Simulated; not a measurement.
# Simulated XPS, UPS and emission spectra of Cs2NaFeCl6, part 2 of 3

Aim: the valence spectrum of Cs2NaFeCl6 from He I to hard X-rays, and which orbitals make each feature.

DFT, PBE, plane-wave PAW, default files, scalar-relativistic (the session's first sound run).

So far. Step 2 (The base run): At this level the gap is 0.76 eV on the path.

**3. With spin–orbit coupling**

This step: DFT, PBE, plane-wave PAW, default files, with spin-orbit coupling.

Spin–orbit coupling splits and shifts levels of heavy atoms, so the bands are solved again with spinors.

input.yaml

```yaml
crystal:
  lattice:
    - [0.0, 5.17015, 5.17015]
    - [5.17015, 0.0, 5.17015]
    - [5.17015, 5.17015, 0.0]
  atoms:
    - { symbol: Cs, position: [0.25, 0.25, 0.25] }
    - { symbol: Cs, position: [0.75, 0.75, 0.75] }
    - { symbol: Fe, position: [0.0, 0.0, 0.0], spin: 3.0, spin_axis: [0, 0, 1] }
    - { symbol: Cl, position: [0.2304, 0.7696, 0.2304] }
    - { symbol: Cl, position: [0.7696, 0.2304, 0.7696] }
    - { symbol: Cl, position: [0.7696, 0.2304, 0.2304] }
    - { symbol: Cl, position: [0.2304, 0.7696, 0.7696] }
    - { symbol: Cl, position: [0.2304, 0.2304, 0.7696] }
    - { symbol: Cl, position: [0.7696, 0.7696, 0.2304] }
    - { symbol: Na, position: [0.5, 0.5, 0.5] }
magnetization:
  noncollinear: true
  spin_orbit: true
kpoints:
  mp_grid: { grid: [4, 4, 4] }
  band_path:
    path:
      - [[0.0, 0.0, 0.0], [0.5, 0.0, 0.5], [0.625, 0.25, 0.625]]
      - [[0.375, 0.375, 0.75], [0.0, 0.0, 0.0], [0.5, 0.5, 0.5], [0.5, 0.25, 0.75], [0.5, 0.0, 0.5]]
    npoints: 15
scf:
  occupations: { method: fermi_dirac, width: 0.02 }
  n_extra_bands: 48
hamiltonian:
  xc: pbe
  pseudopotentials: { kind: paw_fr }
output:
  forces: true
  stress: true
  dos:
    projected: true
    de: 0.05
    e_range: [-30, 12]
    nscf_kmesh: { grid: [8, 8, 8] }
    method: { smearing: { sigma: 0.08, scheme: gaussian } }
  fatbands: true
```

Command:

```bash
dft run input.yaml --threads 4 --pin off --max-ram 8192MiB --backend cpu --events-out ev --progress --plain --runs-dir out
```

Numbers of over 12 decimals in the logs are rounded to 6 here.

The log of the run:

```text
Warning: output.stress: scf.convergence.dr2_threshold = 1e-7 eV (the SCF's general default) is looser than the 1e-9 eV advised for a printed stress (1e-10 eV for each atom of the cell: 10). What an SCF threshold leaves in a stress goes as its square root, and in the free energy as the threshold itself, and one threshold admits the most on a small cell: [figures from the program's tests cut] Set scf.convergence.dr2_threshold to 1e-9 eV or tighter. The threshold is an SCF's pass mark: one that does not reach it within its budget of iterations ends unconverged, or closes short of it on a stop that the run arms, and scf.convergence.dr2_threshold's page says what that costs each kind of run
[...]
Crystal: 10 atoms, lattice volume = 276.401 Å³
Basis set: ecut = 420 eV, 5329 PW (Γ), exchange–correlation on 100×100×100 points (8 copies of the dense FFT grid, shifted against one another)
Bands: 133, of which v1, the nominal top of the filled ones, is band 85 counted from 1 (84 counted from 0)
Symmetry: 8 space group operations + 8 with time reversal
[...]
k-points: 13 of 64 (time reversal used)
Projection manifold: j_resolved (fully-relativistic pseudo-atomic orbitals)
[...]
Starting moments: Σ|m| = 3 μB on 1 of 10 sites
[...]
SCF iter   1: F=—  HF=-23816.715947 eV  |F-HF|=—  |Δ(HF+E_count)|=         —  Δρ=1.78e-1  dr2=1.02e2  dr2_m=6.52e0  ethr=3.10e-3  |M|=8.05e-1 ∫|m|=8.99e-1 μB  |m|>n=0.0e0 m-floor=0.0e0 τ_xc=0.0e0 mc-row=0.0e0  β_m=0.30  ⟨swp⟩=7.7  Hψ=9028  notcnv=0  defer=284
[...]
spin=Noncollinear: Kerker preconditioning applied to the charge; magnetization (m_x, m_y, m_z) channels mix plain (no charge-response kernel on spin).
SCF iter   2: F=—  HF=-23815.447641 eV  |F-HF|=—  |Δ(HF+E_count)|=    1.27e0  Δρ=1.13e-1  dr2=3.51e1  dr2_m=4.23e0  ethr=3.10e-3  |M|=4.95e0 ∫|m|=4.95e0 μB  |m|>n=0.0e0 m-floor=0.0e0 τ_xc=3.4e-4 mc-row=0.0e0  β_m=1.00  ⟨swp⟩=4.4  Hψ=3546  notcnv=0  defer=489
[...]
spin=Noncollinear: Resta preconditioning applied to the charge; magnetization (m_x, m_y, m_z) channels mix plain (no charge-response kernel on spin).
SCF iter   3: F=—  HF=-23810.003538 eV  |F-HF|=—  |Δ(HF+E_count)|=    5.44e0  Δρ=5.68e-2  dr2=1.12e1  dr2_m=3.08e-1  ethr=3.10e-3  |M|=4.99e0 ∫|m|=5.00e0 μB  |m|>n=0.0e0 m-floor=0.0e0 τ_xc=2.0e-2 mc-row=0.0e0  β_m=1.00  ⟨swp⟩=4.1  Hψ=3376  notcnv=0  defer=495
[...]
SCF iter   7: F=—  HF=-23808.916285 eV  |F-HF|=—  |Δ(HF+E_count)|=   1.27e-1  Δρ=1.10e-2  dr2=4.22e-1  dr2_m=6.31e-3  ethr=2.03e-3  |M|=4.99e0 ∫|m|=5.02e0 μB  |m|>n=0.0e0 m-floor=0.0e0 τ_xc=2.2e-2 mc-row=0.0e0  β_m=0.30  ⟨swp⟩=2.0  Hψ=1788  notcnv=0  defer=500
[...]
spin-set hold released at iteration 7 (site moments contracting): the magnetisation degrees of freedom join the quasi-Newton model from the next iteration; the mixer history was flushed
SCF iter   8: F=—  HF=-23809.047415 eV  |F-HF|=—  |Δ(HF+E_count)|=   1.31e-1  Δρ=9.02e-3  dr2=1.03e-1  dr2_m=5.16e-2  ethr=4.97e-4  |M|=4.99e0 ∫|m|=5.01e0 μB  |m|>n=0.0e0 m-floor=0.0e0 τ_xc=2.1e-2 mc-row=0.0e0  β_m=0.33  ⟨swp⟩=3.0  Hψ=3246  notcnv=0  defer=522
[...]
SCF iter  15: F=-23809.209523 eV  HF=-23809.209523 eV  |F-HF|=2.82e-9  |Δ(HF+E_count)|=   3.08e-8  Δρ=2.26e-6  dr2=7.11e-9  dr2_m=6.77e-9  ethr=1.18e-10  |M|=4.99e0 ∫|m|=5.03e0 μB  |m|>n=0.0e0 m-floor=0.0e0 τ_xc=1.6e-2 mc-row=0.0e0  ⟨swp⟩=15.0  Hψ=12181  notcnv=0
SCF 1 converged in 15 iterations: F = -23809.209523 eV  dr2 = 7.11e-9
[...]
NSCF: frozen V_eff on 92 k-points
[...]
SCF converged after 15 iterations
Magnetization: |M| = 4.9908 μB,  M = (-0.0000, -0.0000, +4.9908) μB
Absolute magnetization: 5.0339 μB (∫|m|, with the PAW one-centre terms)
  site 0: m = (-0.0000, +0.0000, +0.0042) μB, |m| = 0.0042 μB  (R = 1.51 Å)
  site 1: m = (-0.0000, +0.0000, +0.0042) μB, |m| = 0.0042 μB  (R = 1.51 Å)
  site 2: m = (-0.0000, +0.0000, +3.8380) μB, |m| = 3.8380 μB  (R = 0.98 Å)
  site 3: m = (-0.0000, -0.0000, +0.1201) μB, |m| = 0.1201 μB  (R = 0.98 Å)
  site 4: m = (-0.0000, -0.0000, +0.1201) μB, |m| = 0.1201 μB  (R = 0.98 Å)
  site 5: m = (+0.0000, -0.0000, +0.1201) μB, |m| = 0.1201 μB  (R = 0.98 Å)
  site 6: m = (-0.0000, -0.0000, +0.1201) μB, |m| = 0.1201 μB  (R = 0.98 Å)
  site 7: m = (-0.0000, +0.0000, +0.1199) μB, |m| = 0.1199 μB  (R = 0.98 Å)
  site 8: m = (-0.0000, +0.0000, +0.1199) μB, |m| = 0.1199 μB  (R = 0.98 Å)
  site 9: m = (-0.0000, -0.0000, +0.0165) μB, |m| = 0.0165 μB  (R = 1.15 Å)
Free energy (F): -23809.209523 eV
[...]
Internal energy: -23809.209523 eV  (E = F + TS)
E sigma→0 (E₀):  -23809.209523 eV
Fermi energy:    3.645202 eV
[...]
--- Forces (eV/Å), atoms counted from 1 ---
  atom   1  Cs     0.00000000     0.00000000     0.00000000
  atom   2  Cs    -0.00000000    -0.00000000     0.00000000
  atom   3  Fe    -0.00000000     0.00000000     0.00000000
  atom   4  Cl     0.00000000     0.22808302     0.00000000
  atom   5  Cl     0.00000000    -0.22808302     0.00000000
  atom   6  Cl     0.22808302     0.00000000     0.00000000
  atom   7  Cl    -0.22808302     0.00000000     0.00000000
  atom   8  Cl    -0.00000000     0.00000000     0.22713215
  atom   9  Cl     0.00000000    -0.00000000    -0.22713215
  atom  10  Na    -0.00000000     0.00000000     0.00000000
  max |Σ_I F_I| component: 4.24e-22 eV/Å
--- Stress (GPa, compression-positive) ---
        1.539189       0.000000      -0.000000
        0.000000       1.539189       0.000000
        0.000000      -0.000000       1.537100
  P = ⅓ Tr σ = 1.5385 GPa (15.385 kbar)
--- Band table (eV; the first three rows and the last of 13) ---
  k-point 0: bands = [... 81 lower, 2.8181, 2.8326, 3.2651, 3.2667, 4.0685, 4.0865, 4.1092, 5.3572, ... 44 higher]
  k-point 1: bands = [... 81 lower, 2.6808, 2.7317, 3.1784, 3.1882, 4.0821, 4.1154, 4.1402, 5.2792, ... 44 higher]
  k-point 2: bands = [... 81 lower, 2.5323, 2.6111, 3.1269, 3.1447, 4.0836, 4.1405, 4.1653, 5.2154, ... 44 higher]
  k-point 12: bands = [... 81 lower, 2.5196, 2.6697, 2.7945, 3.2581, 4.0191, 4.1878, 4.2472, 4.8321, ... 44 higher]
```

Run time: 6.4 min. Hardware: 4 threads of INTEL XEON PLATINUM 8581C at 2.10GHz (Emerald Rapids), shared host; peak memory 4.3 GiB; 25 min of CPU time.

Numbers from this step:

- free energy: -23809.2095 eV
- Fermi energy: 3.645 eV
- magnetization: 4.991 μB
- absolute magnetization: 5.034 μB
- symmetry operations: 8
- pressure: 1.538 GPa
- gap on the k-mesh: 0.7514 eV
- gap on the path: 0.7514 eV
- least direct gap on the path: 0.7617 eV

The electronic bands at the labelled points (eV, zero at the valence-band maximum; v1 is the highest filled band, c1 the lowest empty one):

```tsv
point	v4	v3	v2	v1	c1	c2	c3	c4
Γ	-0.45	-0.43	0.00	0.00	0.80	0.82	0.84	2.09
0.47 of the way	-0.58	-0.46	-0.29	-0.01	0.78	0.88	0.89	1.87
X	-0.75	-0.60	-0.47	-0.01	0.75	0.95	0.95	1.57
0.47 of the way	-0.68	-0.62	-0.50	-0.03	0.77	0.94	0.95	1.60
U	-0.71	-0.58	-0.52	-0.08	0.80	0.92	0.94	1.69
jump to K	-0.71	-0.57	-0.53	-0.08	0.80	0.90	0.96	1.69
0.53 of the way	-0.62	-0.55	-0.12	-0.11	0.82	0.86	0.88	1.97
Γ	-0.45	-0.43	0.00	0.00	0.80	0.82	0.84	2.09
0.53 of the way	-0.60	-0.55	-0.10	-0.08	0.82	0.85	0.88	2.00
L	-0.73	-0.66	-0.14	-0.12	0.82	0.87	0.90	1.95
0.47 of the way	-0.71	-0.67	-0.30	-0.12	0.84	0.87	0.92	1.83
W	-0.69	-0.69	-0.49	-0.12	0.85	0.86	0.96	1.70
0.47 of the way	-0.66	-0.61	-0.53	-0.06	0.79	0.92	0.95	1.64
X	-0.75	-0.60	-0.47	-0.01	0.75	0.95	0.95	1.57
```

Of the projections kept (Cs s, Cs p, Fe s, Fe d, Cl s, Cl p, Na s, not projected), the largest for each band there; the rest of the weight can lie on other orbitals:

```tsv
point	v4	v3	v2	v1	c1	c2	c3	c4
Γ	Cl p 1.00	Cl p 1.00	Cl p 0.76	Cl p 0.76	Fe d 0.84	Fe d 0.84	Fe d 0.85	Fe d 0.61
X	Cl p 0.59	Cl p 1.00	Cl p 1.00	Cl p 0.76	Fe d 0.87	Fe d 0.82	Fe d 0.82	Fe d 0.67
U	Cl p 0.99	Cl p 0.97	Cl p 0.70	Cl p 0.76	Fe d 0.86	Fe d 0.83	Fe d 0.83	Fe d 0.65
K	Cl p 0.99	Cl p 0.99	Cl p 0.68	Cl p 0.76	Fe d 0.86	Fe d 0.83	Fe d 0.83	Fe d 0.65
Γ	Cl p 1.00	Cl p 1.00	Cl p 0.76	Cl p 0.76	Fe d 0.84	Fe d 0.84	Fe d 0.85	Fe d 0.61
L	Cl p 0.97	Cl p 1.00	Cl p 0.77	Cl p 0.78	Fe d 0.85	Fe d 0.83	Fe d 0.84	Fe d 0.62
```

The two runs compared:

```tsv
quantity	this run	base run	difference
gap on the path (eV)	0.7514	0.7554	-0.00400
least direct gap on the path (eV)	0.7617	0.7632	-0.00150
gap on the k-mesh (eV)	0.75137	0.75543	-0.00406
```

On this path the gap is indirect, 0.75 eV, with the valence top at Γ and the conduction bottom at X. The least direct gap is 0.76 eV.

**4. With a Hubbard U**

This step: DFT, PBE+U, plane-wave PAW, default files, scalar-relativistic.

Semilocal functionals spread d and f electrons too much; a Hubbard U localises them.

Changes to input.yaml since step 3:

```diff
@@ -8,3 +8,3 @@
     - { symbol: Cs, position: [0.75, 0.75, 0.75] }
-    - { symbol: Fe, position: [0.0, 0.0, 0.0], spin: 3.0, spin_axis: [0, 0, 1] }
+    - { symbol: Fe, position: [0.0, 0.0, 0.0], spin: 3.0 }
     - { symbol: Cl, position: [0.2304, 0.7696, 0.2304] }
@@ -17,4 +17,3 @@
 magnetization:
-  noncollinear: true
-  spin_orbit: true
+  spin_polarized: true
 kpoints:
@@ -28,6 +27,7 @@
   occupations: { method: fermi_dirac, width: 0.02 }
-  n_extra_bands: 48
+  n_extra_bands: 24
 hamiltonian:
   xc: pbe
-  pseudopotentials: { kind: paw_fr }
+  pseudopotentials: { kind: paw }
+  hubbard: [{ species: Fe, l: d, u_eff: 5.3 }]
 output:
@@ -40,3 +40,2 @@
     nscf_kmesh: { grid: [8, 8, 8] }
-    method: { smearing: { sigma: 0.08, scheme: gaussian } }
   fatbands: true
```

The log of the run:

```text
Cs: projections on atomic orbitals take those of the free atom [Kr 4d10] 5s2 5p6 6s1, of charge +0.00 (hamiltonian.pseudopotentials.projection_atoms); the dataset's partial waves leave at most 8.5e-6 of an orbital's norm unspanned inside its sphere
Fe: projections on atomic orbitals take those of the free atom [Ne] 3s2 3p6 3d6 4s2, of charge +0.00 (hamiltonian.pseudopotentials.projection_atoms); the dataset's partial waves leave at most 1.1e-6 of an orbital's norm unspanned inside its sphere
Cl: projections on atomic orbitals take those of the free atom [Ne] 3s2 3p5, of charge +0.00 (hamiltonian.pseudopotentials.projection_atoms); the dataset's partial waves leave at most 2.1e-7 of an orbital's norm unspanned inside its sphere
Na: projections on atomic orbitals take those of the free atom [He] 2s2 2p6 3s1, of charge +0.00 (hamiltonian.pseudopotentials.projection_atoms); the dataset's partial waves leave at most 1.8e-8 of an orbital's norm unspanned inside its sphere
[...]
Crystal: 10 atoms, lattice volume = 276.401 Å³
Basis set: ecut = 420 eV, 5329 PW (Γ), exchange–correlation on 100×100×100 points (8 copies of the dense FFT grid, shifted against one another)
Bands: 67, of which v1, the nominal top of the filled ones, is band 43 counted from 1 (42 counted from 0)
Symmetry: 48 space group operations
[...]
k-points: 8 of 64
[...]
Starting moments: Σ|m| = 3 μB on 1 of 10 sites
[...]
SCF iter   1: F=—  HF=-23801.944217 eV  |F-HF|=—  |Δ(HF+E_count)|=         —  Δρ=1.18e-1 (↑4.74e-2 ↓1.18e-1)  dr2=8.56e1  dr2_m=3.58e0  M=1.516 μB ∫|m|=1.564 μB  β_m=0.30  ethr=3.10e-3  ⟨swp⟩=6.9  Hψ=5001  notcnv=0  defer=115
[...]
SCF iter  19: F=-23798.446457 eV  HF=-23798.446457 eV  |F-HF|=1.44e-8  |Δ(HF+E_count)|=   2.68e-9  Δρ=1.57e-6 (↑5.92e-7 ↓1.57e-6)  dr2=1.56e-8  dr2_m=6.84e-10  M=5.000 μB ∫|m|=5.018 μB  ethr=1.37e-12  ⟨swp⟩=1.0  Hψ=2619  notcnv=0
SCF 1 converged in 19 iterations: F = -23798.446457 eV  dr2 = 1.56e-8
[...]
SCF converged after 19 iterations
an eigenvalue changed by more than its tolerance at an iteration that met the thresholds in force, so the SCF went on 2 times, its first undamped step at iteration 18: the last check found none over its tolerance
Magnetization: 5.0000 μB (45.0000 up, 40.0000 down)
Absolute magnetization: 5.0176 μB (∫|ρ↑−ρ↓|, with the PAW one-centre terms)
[...]
Per-site moments (μB) at R_I (Å): [(0.00168953, 1.510353), (0.00168953, 1.510353), (4.024665, 0.982742), (0.096323, 0.982742), (0.096323, 0.982742), (0.096323, 0.982742), (0.096323, 0.982742), (0.096323, 0.982742), (0.096323, 0.982742), (0.015422, 1.149945)]
Free energy (F): -23798.446457 eV
[...]
Internal energy: -23798.446457 eV  (E = F + TS)
E sigma→0 (E₀):  -23798.446457 eV
Fermi energy:    3.738365 eV
[...]
--- Forces (eV/Å), atoms counted from 1 ---
  atom   1  Cs     0.00000000    -0.00000000     0.00000000
  atom   2  Cs     0.00000000    -0.00000000    -0.00000000
  atom   3  Fe    -0.00000000     0.00000000    -0.00000000
  atom   4  Cl     0.00000000     0.35672506     0.00000000
  atom   5  Cl    -0.00000000    -0.35672506     0.00000000
  atom   6  Cl     0.35672506     0.00000000    -0.00000000
  atom   7  Cl    -0.35672506     0.00000000     0.00000000
  atom   8  Cl     0.00000000    -0.00000000     0.35672506
  atom   9  Cl     0.00000000     0.00000000    -0.35672506
  atom  10  Na     0.00000000    -0.00000000    -0.00000000
  max |Σ_I F_I| component: 1.67e-16 eV/Å
--- Stress (GPa, compression-positive) ---
        1.954585      -0.000000       0.000000
       -0.000000       1.954585      -0.000000
        0.000000      -0.000000       1.954585
  P = ⅓ Tr σ = 1.9546 GPa (19.546 kbar)
--- Band table (eV; the first three rows and the last of 16) ---
  k-point 0 ↑: bands = [... 39 lower, 2.4270, 2.6568, 2.6568, 2.7462, 2.7462, 2.7462, 7.8056, 9.1673, ... 20 higher]
  k-point 1 ↑: bands = [... 39 lower, 2.3479, 2.4516, 2.4516, 2.6604, 2.7129, 2.7129, 8.3820, 9.5675, ... 20 higher]
  k-point 2 ↑: bands = [... 39 lower, 2.2136, 2.3358, 2.3358, 2.5433, 2.7144, 2.7144, 9.3558, 9.4768, ... 20 higher]
  k-point 7 ↓: bands = [... 39 lower, 2.5977, 4.7622, 5.0451, 5.3978, 5.3978, 5.4651, 10.4877, 10.4914, ... 20 higher]
Occupation matrices written to <dir>
```

Wall time 41 s (4 threads); peak memory 2.3 GiB; 2.7 min of CPU time.

Numbers from this step:

- free energy: -23798.4465 eV
- Fermi energy: 3.738 eV
- magnetization: 5 μB
- absolute magnetization: 5.018 μB
- symmetry operations: 48
- pressure: 1.955 GPa
- gap on the k-mesh: 1.796 eV
- share of occupied states in no projected shell: 0.0043 of the occupied states in the window
- gap on the path: 1.796 eV
- least direct gap on the path: 1.814 eV

The electronic bands at the labelled points (eV, zero at the valence-band maximum; # counts the bands kept):

```tsv
point	up #25	up #27	up #28	up #29	down #19	down #22	down #23	down #24
Γ	-0.17	-0.08	-0.08	-0.08	-0.29	0.00	0.00	0.00
0.47 of the way	-0.48	-0.30	-0.18	-0.09	-0.68	-0.22	-0.22	-0.01
X	-0.64	-0.61	-0.18	-0.10	-0.79	-0.53	-0.53	-0.02
0.47 of the way	-0.64	-0.58	-0.20	-0.12	-0.79	-0.52	-0.50	-0.04
U	-0.61	-0.49	-0.32	-0.13	-0.76	-0.46	-0.41	-0.12
jump to K	-0.61	-0.49	-0.32	-0.13	-0.76	-0.46	-0.41	-0.12
0.53 of the way	-0.43	-0.25	-0.18	-0.13	-0.68	-0.21	-0.17	-0.10
Γ	-0.17	-0.08	-0.08	-0.08	-0.29	0.00	0.00	0.00
0.53 of the way	-0.40	-0.18	-0.12	-0.12	-0.63	-0.16	-0.16	-0.10
L	-0.49	-0.29	-0.12	-0.12	-0.54	-0.30	-0.30	-0.20
0.47 of the way	-0.55	-0.36	-0.26	-0.15	-0.65	-0.38	-0.26	-0.22
W	-0.62	-0.31	-0.31	-0.26	-0.78	-0.54	-0.23	-0.23
0.47 of the way	-0.62	-0.49	-0.22	-0.17	-0.80	-0.54	-0.42	-0.08
X	-0.64	-0.61	-0.18	-0.10	-0.79	-0.53	-0.53	-0.02
```

Of the projections kept (Cs s, Cs p, Fe s, Fe d, Cl s, Cl p, Na s, not projected), the largest for each band there; the rest of the weight can lie on other orbitals:

```tsv
point	up #25	up #27	up #28	up #29	down #19	down #22	down #23	down #24
Γ	Cl p 0.93	Cl p 1.00	Cl p 1.00	Cl p 1.00	Cl p 0.98	Cl p 1.00	Cl p 1.00	Cl p 1.00
X	Cl p 0.99	Cl p 0.98	Cl p 0.93	Cl p 1.00	Cl p 0.96	Cl p 0.98	Cl p 0.98	Cl p 1.00
U	Cl p 0.98	Cl p 0.99	Cl p 0.96	Cl p 0.97	Cl p 0.96	Cl p 0.98	Cl p 0.99	Cl p 0.99
K	Cl p 0.98	Cl p 0.99	Cl p 0.96	Cl p 0.97	Cl p 0.96	Cl p 0.98	Cl p 0.99	Cl p 0.99
Γ	Cl p 0.93	Cl p 1.00	Cl p 1.00	Cl p 1.00	Cl p 0.98	Cl p 1.00	Cl p 1.00	Cl p 1.00
L	Cl p 0.98	Cl p 1.00	Cl p 0.96	Cl p 0.96	Cl p 1.00	Cl p 0.97	Cl p 0.97	Cl p 1.00
```

This run's widths, added to any smearing of the DOS itself: Gaussian 0.45 eV, Lorentzian 0.1 eV plus 0.05 an eV of depth. The intensity by binding energy, zero at the valence-band maximum; values in % of the maximum within 13 eV:

```tsv
binding energy (eV)	21.2 eV	100 eV	250 eV	1486.7 eV	5950 eV
0	36.5	41.5	41.3	15.6	2.69
2	37.4	55.2	51.3	17.5	3.41
4	9.43	10.2	10.4	6.83	3.97
6	65.9	13.6	21.7	66.2	65.8
8	1.62	11.3	8.45	2.82	1.77
10	0.416	2.21	1.95	1.94	1.51
12	-	9.12	9.31	12.8	9.61
14	-	12.0	12.3	17.2	13.1
16	-	2.37	2.02	2.46	2.40
18	-	4.72	4.40	7.80	11.3
20	-	12.0	7.42	5.16	6.60
22	-	71.3	37.9	5.81	1.59
```

Spectra as before, but with a recipe of its own (widths, and in some runs the light), which changes peak heights and what is resolved: Gaussian 0.45 eV, Lorentzian 0.1 eV plus 0.05 times the binding energy, linear light, analyser at 0°, Fermi edge at 300 K; some photon energies differ too.

Side by side:

```tsv
quantity	this run	base run	difference
gap on the path (eV)	1.7958	0.7554	1.04
least direct gap on the path (eV)	1.8141	0.7632	1.05
gap on the k-mesh (eV)	1.7958	0.75543	1.04
```

The two runs differ clearly in the gap on the path: 1.80 eV against 0.755 eV.

(Part 2 of 3 ends here.)

[Logs are printed without paths, hosts, clocks, repeated set-up lines and the standing remarks that a program may print on its own settings, such as how far it seeks lower states.]

[Hosts, paths, dates, database ids (printed as entryN), source tags and the programs' standing remarks are cut or masked in the printed files.]

[Maps of the electrostatic potential energy from the program leave out the sawtooth potential of an applied field or a dipole correction, so their vacuum need not be flat; work functions include it.]

[Peak lists hold at most the 14 tallest peaks of each spectrum; further lines can be left out.]
